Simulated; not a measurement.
# Screening in LiBH4 (Ama2), part 2 of 2

Wanted: ε∞ of LiBH4 (Ama2) from perturbation theory, a sum over states and the RPA step of G0W0, with cost.

Linear response on PBE, plane waves, PAW. Known limits of the many-body steps: not at the basis limit; coarse k mesh.

So far. Step 2 (Response to a homogeneous field): One over ε∞ averages 0.39, above the quarter of exact exchange in PBE0, which should therefore fall short. Step 3 (Independent-particle spectrum): The sum gives ε∞ = 2.75 and 2.74 without local fields.

## (3) Independent-particle spectrum (continued)

Level of this step: independent-particle optics on PBE, plane waves, PAW.

The loss function has structure finer than the step of the table below, so its rows give means over 0.5 eV, whole bins alone (the curve runs from 0 to 25 eV). Peaks (eV: height): xx 17.80: 2.49; yy 17.00: 1.93, 18.80: 2.50; zz 17.30: 2.41, 18.50: 2.13.

Independent particles, no local fields, Gaussian width 0.2 eV. Table of loss function by photon energy; means over each step:

| photon energy (eV) | xx | yy | zz |
| --- | --- | --- | --- |
| 5.5 | 0 | 0 | 0 |
| 6.0 | 2.2e-4 | 0.00197 | 7.2e-4 |
| 6.5 | 0.00942 | 0.0177 | 0.0144 |
| 7.0 | 0.0317 | 0.0362 | 0.0374 |
| 7.5 | 0.0477 | 0.0764 | 0.0785 |
| 8.0 | 0.0806 | 0.150 | 0.139 |
| 8.5 | 0.118 | 0.162 | 0.146 |
| 9.0 | 0.216 | 0.210 | 0.180 |
| 9.5 | 0.225 | 0.197 | 0.218 |
| 10.0 | 0.245 | 0.227 | 0.263 |
| 10.5 | 0.289 | 0.252 | 0.289 |
| 11.0 | 0.402 | 0.280 | 0.318 |
| 11.5 | 0.418 | 0.319 | 0.350 |
| 12.0 | 0.421 | 0.417 | 0.430 |
| 12.5 | 0.570 | 0.535 | 0.530 |
| 13.0 | 0.724 | 0.614 | 0.650 |
| 13.5 | 0.826 | 0.800 | 0.752 |
| 14.0 | 0.887 | 0.976 | 0.905 |
| 14.5 | 0.945 | 1.14 | 1.06 |
| 15.0 | 1.17 | 1.27 | 1.22 |
| 15.5 | 1.13 | 1.25 | 1.19 |
| 16.0 | 1.26 | 1.46 | 1.45 |
| 16.5 | 1.61 | 1.79 | 1.90 |
| 17.0 | 2.02 | 1.90 | 2.29 |
| 17.5 | 2.28 | 1.66 | 2.23 |
| 18.0 | 2.42 | 1.85 | 1.82 |
| 18.5 | 2.16 | 2.27 | 2.05 |
| 19.0 | 1.86 | 2.30 | 1.88 |
| 19.5 | 1.68 | 1.64 | 1.59 |
| 20.0 | 1.35 | 1.24 | 1.16 |
| 20.5 | 0.924 | 1.01 | 0.882 |
| 21.0 | 0.845 | 0.849 | 0.751 |
| 21.5 | 0.735 | 0.763 | 0.659 |
| 22.0 | 0.572 | 0.720 | 0.631 |
| 22.5 | 0.510 | 0.622 | 0.588 |
| 23.0 | 0.480 | 0.493 | 0.526 |
| 23.5 | 0.461 | 0.356 | 0.414 |
| 24.0 | 0.384 | 0.305 | 0.386 |
| 24.5 | 0.301 | 0.275 | 0.322 |

Independent particles, no local fields, Gaussian width 0.2 eV. Table of ε₁ by photon energy:

| photon energy (eV) | xx | yy | zz |
| --- | --- | --- | --- |
| 0 | 2.75 | 2.74 | 2.75 |
| 1 | 2.77 | 2.76 | 2.77 |
| 2 | 2.83 | 2.82 | 2.83 |
| 3 | 2.95 | 2.95 | 2.95 |
| 4 | 3.15 | 3.15 | 3.16 |
| 5 | 3.51 | 3.52 | 3.53 |
| 6 | 4.25 | 4.38 | 4.36 |
| 7 | 5.94 | 6.33 | 6.41 |
| 8 | 6.07 | 2.45 | 3.05 |
| 9 | 0.194 | 1.53 | 1.53 |
| 10 | 0.142 | 0.635 | 0.334 |
| 11 | -0.525 | -0.442 | -0.205 |
| 12 | -0.661 | -0.898 | -0.690 |
| 13 | -0.350 | -0.576 | -0.453 |
| 14 | -0.114 | -0.234 | -0.281 |
| 15 | -0.0611 | 0.00256 | -0.0527 |
| 16 | -0.126 | -0.0348 | -0.137 |
| 17 | 0.0234 | 0.127 | 0.0519 |
| 18 | 0.145 | 0.151 | 0.249 |
| 19 | 0.274 | 0.204 | 0.264 |
| 20 | 0.329 | 0.359 | 0.362 |
| 21 | 0.443 | 0.447 | 0.468 |
| 22 | 0.493 | 0.473 | 0.509 |
| 23 | 0.556 | 0.510 | 0.534 |
| 24 | 0.566 | 0.588 | 0.586 |
| 25 | 0.632 | 0.636 | 0.626 |

## (4) RPA screening from the G0W0 run

Now the one-shot GW correction: screening in the RPA, then the self-energy of the levels asked for.

This step: G0W0 on PBE, plane waves, PAW.

The input, input.yaml:

```yaml
crystal:
  lattice:
    - [6.395167, 0.0, 0.0]
    - [0.0, 2.815843, 2.789496]
    - [0.0, -2.815843, 2.789496]
  atoms:
    - { symbol: Li, position: [0.5, 0.005481, 0.005481] }
    - { symbol: Li, position: [0.0, 0.005481, 0.005481] }
    - { symbol: B, position: [0.75, 0.514749, 0.981264] }
    - { symbol: B, position: [0.25, 0.981264, 0.514749] }
    - { symbol: H, position: [0.594836, 0.52733, 0.163225] }
    - { symbol: H, position: [0.405164, 0.163225, 0.52733] }
    - { symbol: H, position: [0.905164, 0.52733, 0.163225] }
    - { symbol: H, position: [0.094836, 0.163225, 0.52733] }
    - { symbol: H, position: [0.75, 0.738911, 0.773245] }
    - { symbol: H, position: [0.25, 0.773245, 0.738911] }
    - { symbol: H, position: [0.75, 0.256414, 0.810946] }
    - { symbol: H, position: [0.25, 0.810946, 0.256414] }
kpoints:
  mp_grid: { grid: [2, 4, 4] }
hamiltonian:
  xc: pbe
scf:
  occupations: { method: fixed }
gw:
  n_empty_bands: 419
  ecut_chi: 150.0
  qp_bands: [v4, c4]
  qp_kpoints: band_edges
  screening: { model: contour_deformation }
```

Run with:

```console
> dft run input.yaml --threads 3 --pin off --max-ram 64512MiB --backend cuda --events-out ev --progress --plain --runs-dir out --devices 1 --max-vram 24GiB  # rebuilt from the run's record
```

Numbers of over 12 decimals in the logs are rounded to 6 here.

The log of the run:

```text
GPUs: using 1 of 1 available (devices: 1).
[...]
GPU FFT provider: cuFFT
GPU libraries: cuBLAS 13.8.2, cuFFT 12.4.0, cuSOLVER 12.3.4
Crystal: 12 atoms, lattice volume = 100.465 Å³
Basis set: ecut = 420 eV, 1981 PW (Γ)
Bands: 22, of which v1, the nominal top of the filled ones, is band 10 counted from 1 (9 counted from 0)
Symmetry: 4 space group operations
[...]
k-points: 14 of 32 (time reversal used)
[...]
0    14      6.6497    -3.5191    -3.6738    -8.3622  0.8424     7.8312     7.8190  root
[...]
13    11      4.1153    -3.7332    -3.1770    -7.6560  0.8485     4.8653     4.8611  root
    13    12      4.1153    -3.7332    -3.1770    -7.6560  0.8485     4.8653     4.8611  root
    13    13      6.6772    -3.6199    -3.5536    -8.0945  0.8407     7.6058     7.5982  root
    13    14      6.6772    -3.6199    -3.5536    -8.0945  0.8407     7.6058     7.5982  root
[key lines of the parts left out:]
SCF converged after 6 iterations
Free energy (F): -851.974743 eV
Fermi energy:    -2.101070 eV
```

Run time: 12 s. Hardware: 1 × NVIDIA H100 80GB HBM3 (shared by 3 runs) with 3 threads of AMD EPYC 7R13 (Zen 3), shared host; peak memory 1.6 GiB; 16 s of CPU time.

Numbers from this step:

- bands summed: 429
- RPA ε∞ on this mesh (eigenvalues): 2.405, 2.410, 2.411
- plane waves in the screening matrix: 409
- G0W0 gap on the mesh: 8.097 eV
- k of the valence top: 0, 0, 0.25
- k of the conduction bottom: 0, -0.5, -0.5
- starting gap on the mesh: 5.416 eV
- least direct G0W0 gap on the computed points: 8.982 eV

The gap on the mesh goes from 5.42 eV to 8.10 eV, a correction of +2.68 eV. Between the two edge states, bare exchange in place of the xc potential would open the gap by 7.85 eV, and correlation takes back 5.17 eV.

Mean over the mesh in bins of 0.25 1/Å. Table of static inverse dielectric function, diagonal by length of q+G:

| length of q+G (Å⁻¹) | static inverse dielectric function, diagonal |
| --- | --- |
| 0.48 | 0.451 |
| 0.71 | 0.484 |
| 0.99 | 0.536 |
| 1.27 | 0.587 |
| 1.53 | 0.641 |
| 1.75 | 0.682 |
| 2.01 | 0.731 |
| 2.25 | 0.774 |
| 2.52 | 0.812 |
| 2.77 | 0.842 |
| 3.00 | 0.865 |
| 3.24 | 0.887 |
| 3.50 | 0.907 |
| 3.74 | 0.924 |
| 4.00 | 0.938 |
| 4.25 | 0.949 |
| 4.50 | 0.958 |
| 4.75 | 0.966 |
| 5.00 | 0.972 |
| 5.25 | 0.978 |
| 5.50 | 0.982 |
| 5.74 | 0.986 |
| 6.00 | 0.989 |
| 6.20 | 0.991 |

## (5) The values together

Times are wall times on 1 × NVIDIA H100 80GB HBM3 (shared by 3 runs) with 3 threads of AMD EPYC 7R13 (Zen 3), shared host, good to a factor of about two.

| method | mesh | ε∞, low | middle | high | mean | time |
| --- | --- | --- | --- | --- | --- | --- |
| perturbation theory (local fields and xc kernel) | 4×6×6 (response on 144 points) | 2.57 | 2.58 | 2.60 | 2.58 | 10 s |
| sum over states (no local fields) | 4×6×6 | 2.74 | 2.75 | 2.75 | 2.75 | 15 s |
| RPA with local fields, on the GW mesh | 2×4×4 | 2.41 | 2.41 | 2.41 | 2.41 | 12 s |

## (6) Results

```json
{"perturbation theory (local fields and xc kernel)": "2.57, 2.58, 2.60", "sum over states (no local fields)": "2.74, 2.75, 2.75", "RPA with local fields, on the GW mesh": "2.41, 2.41, 2.41"}
```

**Reading.** Mean Born effective charge: Li1 1.05, B3 0.06, H5 -0.28, H9 -0.27 e. The ε₂ (xx) has its highest peak at 8.5 eV. The loss function (xx) has its highest peak at 17.8 eV. The sum without local fields gives 2.75 in the mean against 2.58 by perturbation theory; local fields lower ε∞ and the xc kernel gives part of it back, though the sum also carries the error of its own mesh. The RPA values on the 2×4×4 mesh average 0.93 times those of perturbation theory (means 2.41 and 2.58). Without the xc kernel RPA should lie a little lower, as the mean does. PBE usually puts the gap too low, which tends to raise ε∞. Ions are clamped, so the lattice part of the static constant is not in these numbers.

[Paths, hosts, dates, memory and timing lines, banners, echoed tables and standing remarks are left out of the program output.]

[Logs are printed without paths, hosts, clocks, repeated set-up lines and the standing remarks that a program may print on its own settings, such as how far it seeks lower states.]

[Runs of the session that timed out or met a known fault of the program may be left out.]

[Cells called generated may have been cut or substituted from an entry of the Crystallography Open Database or the Materials Project.]

[Hosts, paths, dates, database ids (printed as entryN), source tags and the programs' standing remarks are cut or masked in the printed files.]
